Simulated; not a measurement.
# Te2Mo (layers cut from the bulk crystal): band edges against the vacuum level

Aim: where the band edges of Te2Mo (layers cut from the bulk crystal) lie below the vacuum, level by level.

Method: density functionals and G0W0, plane waves, PAW, Coulomb interaction cut off across the vacuum.

Most raw output is cut from this account.

### 1. Set-up

The cell holds 3 atoms: 2 Te and 1 Mo. Its edges and angles: a = 3.444 Å, b = 3.444 Å, c = 30.500 Å, α = 90.0°, β = 90.0°, γ = 120.0°. It derives from Te2Mo. Vacuum lies along c.

The structure was relaxed with PBEsol-D3(BJ). In the band run's own cell and settings the largest force is 0.09 eV/Å. The runs that relaxed it are not among those shown. Spin-orbit coupling is left out unless a step names it. The default PAW set here is soft_2. Its files were made with PBE. The Coulomb interaction is cut off across the vacuum.

### 2. PBEsol, 6×6×1 mesh

Levels along a band path, at the cheap level, show where the edges lie and whether the meshes to come will hold them.

This step: DFT, PBEsol, plane waves, PAW.

File input.yaml:

```yaml
crystal:
  lattice:
    - [3.4442427173, 0.0, 0.0]
    - [-1.7221213586, 2.98280169, 0.0]
    - [0.0, 0.0, 30.5]
  atoms:
    - { symbol: Te, position: [0.3333333333, 0.6666666667, 0.4404695171] }
    - { symbol: Mo, position: [0.6666666667, 0.3333333333, 0.5] }
    - { symbol: Te, position: [0.3333333333, 0.6666666667, 0.5595304829] }
  periodic: [true, true, false]
kpoints:
  mp_grid: { grid: [6, 6, 1] }
  band_path:
    path:
      - [0, 0, 0]
      - [0.5, 0, 0]
      - [0.3333333333333, 0.3333333333333, 0]
      - [0, 0, 0]
    npoints: 6
hamiltonian:
  xc: pbesol
scf:
  occupations: { method: fermi_dirac, width: 0.02 }
  n_extra_bands: 5
output:
  eigenvalues: true
  forces: true
  stress: true
```

Started as:

```
$ dft run input.yaml --threads 32 --pin off --max-ram 129024MiB --backend cuda --events-out ev --progress --plain --runs-dir out --devices 1 --max-vram 157GiB  # rebuilt from the run's record
```

The job ended after 1.6 s (1 × NVIDIA GB200 with 32 threads of Arm Neoverse V2, shared host; peak memory 1.2 GiB).

Numbers from this step:

```
filled bands                    : 23
gap                             : 1.271 eV
valence top at                  : K
conduction bottom at            : k = (0.167, 0.167, 0.000)
least direct gap                : 1.320 eV
cell height                     : 30.50 Å
thickness between outer atoms   : 3.631 Å
ionisation potential (top face) : 4.885 eV
electron affinity (top face)    : 3.614 eV
```

The gap is indirect, with the least direct gap 0.05 eV higher.

### 3. r2SCAN, 6×6×1 mesh

The meta-GGA depends on the orbitals through the kinetic-energy density, which usually opens the gap somewhat.

This step: DFT, r2SCAN, plane waves, PAW.

input.yaml, the sections that differ from step 2:

```yaml
kpoints:
  mp_grid: { grid: [6, 6, 1] }
  band_path:
    path:
      - [0.0, 0.0, 0.0]
      - [0.5, 0.0, 0.0]
      - [0.3333333333, 0.3333333333, 0.0]
      - [0.1666666667, 0.1666666667, 0.0]
    npoints: 1
hamiltonian:
  xc: r2scan
scf:
  occupations: { method: fixed }
  n_extra_bands: 5
# crystal, output: as in step 2
```

It took 1.7 s on 1 × NVIDIA GB200 with 32 threads; peak memory 1.5 GiB; 5.6 s of CPU time.

Numbers from this step:

```yaml
gap: 1.385 eV
valence_top_at: K
conduction_bottom_at: k = (0.167, 0.167, 0.000)
least_direct_gap: 1.410 eV
cell_height: 30.50 Å
thickness_between_outer_atoms: 3.631 Å
ionisation_potential_top_face: 4.940 eV
electron_affinity_top_face: 3.556 eV
```

The gap stands +0.11 eV against PBEsol.

### 4. HSE06, 6×6×1 mesh

HSE06 mixes in a quarter of exact exchange at short range. Exchange couples all pairs of k points, which makes a full band path dear, so levels are read on the mesh and at chosen points.

This step: DFT, HSE06, plane waves, PAW.

input.yaml, as its differences from that of step 3:

```diff
@@ -20,3 +20,3 @@
 hamiltonian:
-  xc: r2scan
+  xc: hse06
 scf:
@@ -26,3 +26 @@
   eigenvalues: true
-  forces: true
-  stress: true
```

Elapsed: 4.5 s, on 1 × NVIDIA GB200 with 32 threads; peak memory 1.8 GiB; 21 s of CPU time.

This step gave:

```
gap                             : 1.729 eV
valence top at                  : K
conduction bottom at            : k = (0.167, 0.167, 0.000)
least direct gap                : 1.800 eV
ionisation potential (top face) : 5.139 eV
electron affinity (top face)    : 3.410 eV
```

The gap stands +0.46 eV against PBEsol.

### 5. G0W0@PBEsol, 313 bands, 9×9×1 mesh

G0W0 replaces the xc potential by the self-energy, built once from these orbitals. Only a window of levels is corrected, while the sums run over the empty bands that the input names.

This step: G0W0 on PBEsol, plane waves, PAW.

File input.yaml:

```yaml
crystal:
  lattice:
    - [3.4442427173, 0.0, 0.0]
    - [-1.7221213586, 2.98280169, 0.0]
    - [0.0, 0.0, 30.5]
  atoms:
    - { symbol: Te, position: [0.3333333333, 0.6666666667, 0.4404695171] }
    - { symbol: Mo, position: [0.6666666667, 0.3333333333, 0.5] }
    - { symbol: Te, position: [0.3333333333, 0.6666666667, 0.5595304829] }
  periodic: [true, true, false]
kpoints:
  mp_grid: { grid: [9, 9, 1] }
hamiltonian:
  xc: pbesol
scf:
  occupations: { method: fixed }
gw:
  n_empty_bands: 290
  ecut_chi: 55
  qp_bands: [v2, c2]
  qp_kpoints: band_edges
  screening: { model: contour_deformation }
```

It took 8.1 s on 1 × NVIDIA GB200 with 32 threads; peak memory 2.1 GiB; 38 s of CPU time.

This step gave:

```
bands summed                                 : 313
plane waves in the screening matrix          : 289
G0W0 gap on the mesh                         : 1.741 eV
k of the valence top                         : 0.3333, 0.3333, 0
k of the conduction bottom                   : 0.1111, 0.2222, 0
starting gap on the mesh                     : 1.310 eV
least direct G0W0 gap on the computed points : 1.888 eV
```

The gap on the mesh goes from 1.31 eV to 1.74 eV, a correction of +0.43 eV. Between the two edge states, bare exchange in place of the xc potential would open the gap by 4.18 eV, and correlation takes back 3.75 eV. The start differs from the 1.27 eV found before because this mesh misses an edge.

### 6. G0W0@PBEsol, 734 bands, 9×9×1 mesh

Bands and screening cutoff are moved together, since each hides the error of the other.

input.yaml, as its differences from that of step 5:

```diff
@@ -16,5 +16,6 @@
   occupations: { method: fixed }
+  convergence: { dr2_threshold: 1.0e-10 }
 gw:
-  n_empty_bands: 290
-  ecut_chi: 55
+  n_empty_bands: 711
+  ecut_chi: 100.0
   qp_bands: [v2, c2]
```

Wall time 32 s (1 × NVIDIA GB200 with 32 threads); peak memory 3.5 GiB; 1.9 min of CPU time.

Numbers from this step:

```yaml
bands_summed: 734
plane_waves_in_the_screening_matrix: 703
g0w0_gap_on_the_mesh: 1.756 eV
k_of_the_valence_top: 0.3333, 0.3333, 0
k_of_the_conduction_bottom: 0.1111, 0.2222, 0
starting_gap_on_the_mesh: 1.310 eV
least_direct_g0w0_gap_on_the_computed_points: 1.886 eV
```

Against the run with 9×9×1 mesh, 290 empty bands, screening to 55 eV, the gap moves by +0.015 eV.

### 7. Edges on one scale

Energies in eV below the vacuum level of the top face. Times are wall times on 1 × NVIDIA GB200 with 32 threads of Arm Neoverse V2, shared host, good to a factor of about two.

```
                 level   mesh  ionisation potential  electron affinity  difference   time
                PBEsol  6×6×1                  4.88               3.61        1.27  1.6 s
                r2SCAN  6×6×1                  4.94               3.56        1.38  1.7 s
                 HSE06  6×6×1                  5.14               3.41        1.73  4.5 s
G0W0@PBEsol, 313 bands  9×9×1                  4.63               2.89        1.74  8.1 s
G0W0@PBEsol, 734 bands  9×9×1                  4.88               3.12        1.76   32 s
```

### 8. Outcome

```json
{"PBEsol": "IP 4.88 eV, EA 3.61 eV", "r2SCAN": "IP 4.94 eV, EA 3.56 eV", "HSE06": "IP 5.14 eV, EA 3.41 eV", "G0W0@PBEsol, 734 bands (short of the band limit)": "IP 4.88 eV, EA 3.12 eV", "estimated G0W0 limit": "IP 5.07 eV, EA 3.30 eV", "known limits": "not at the basis limit; coarse mesh for a sheet; no spin-orbit coupling"}
```

In words: From 313 to 734 bands the ionisation potential grows by +0.25 eV while the gap changes by +0.02 eV. A line in one over the bands estimates limits of 5.07 eV and 3.30 eV. The 9×9×1 mesh misses a band edge: over a band path and the mesh of a run apart the PBEsol gap is 1.27 eV, so the G0W0 gap over the zone may lie about 0.04 eV below its value on the mesh. Absolute G0W0 levels, the valence edge above all, usually converge more slowly with bands than the gap, and all values hold for this one mesh. The mesh in the plane is coarse for a sheet; gap and any exciton binding can still move on denser ones. The many-body steps are scalar-relativistic: spin-orbit coupling is not in them.

[Paths, hosts, dates, memory and timing lines, banners, echoed tables and standing remarks are left out of the program output.]

[Logs are printed without paths, hosts, clocks, repeated set-up lines and the standing remarks that a program may print on its own settings, such as how far it seeks lower states.]

[Runs of the session that timed out or met a known fault of the program may be left out.]

[Cells called generated may have been cut or substituted from an entry of the Crystallography Open Database or the Materials Project.]

[Hosts, paths, dates, database ids (printed as entryN), source tags and the programs' standing remarks are cut or masked in the printed files.]
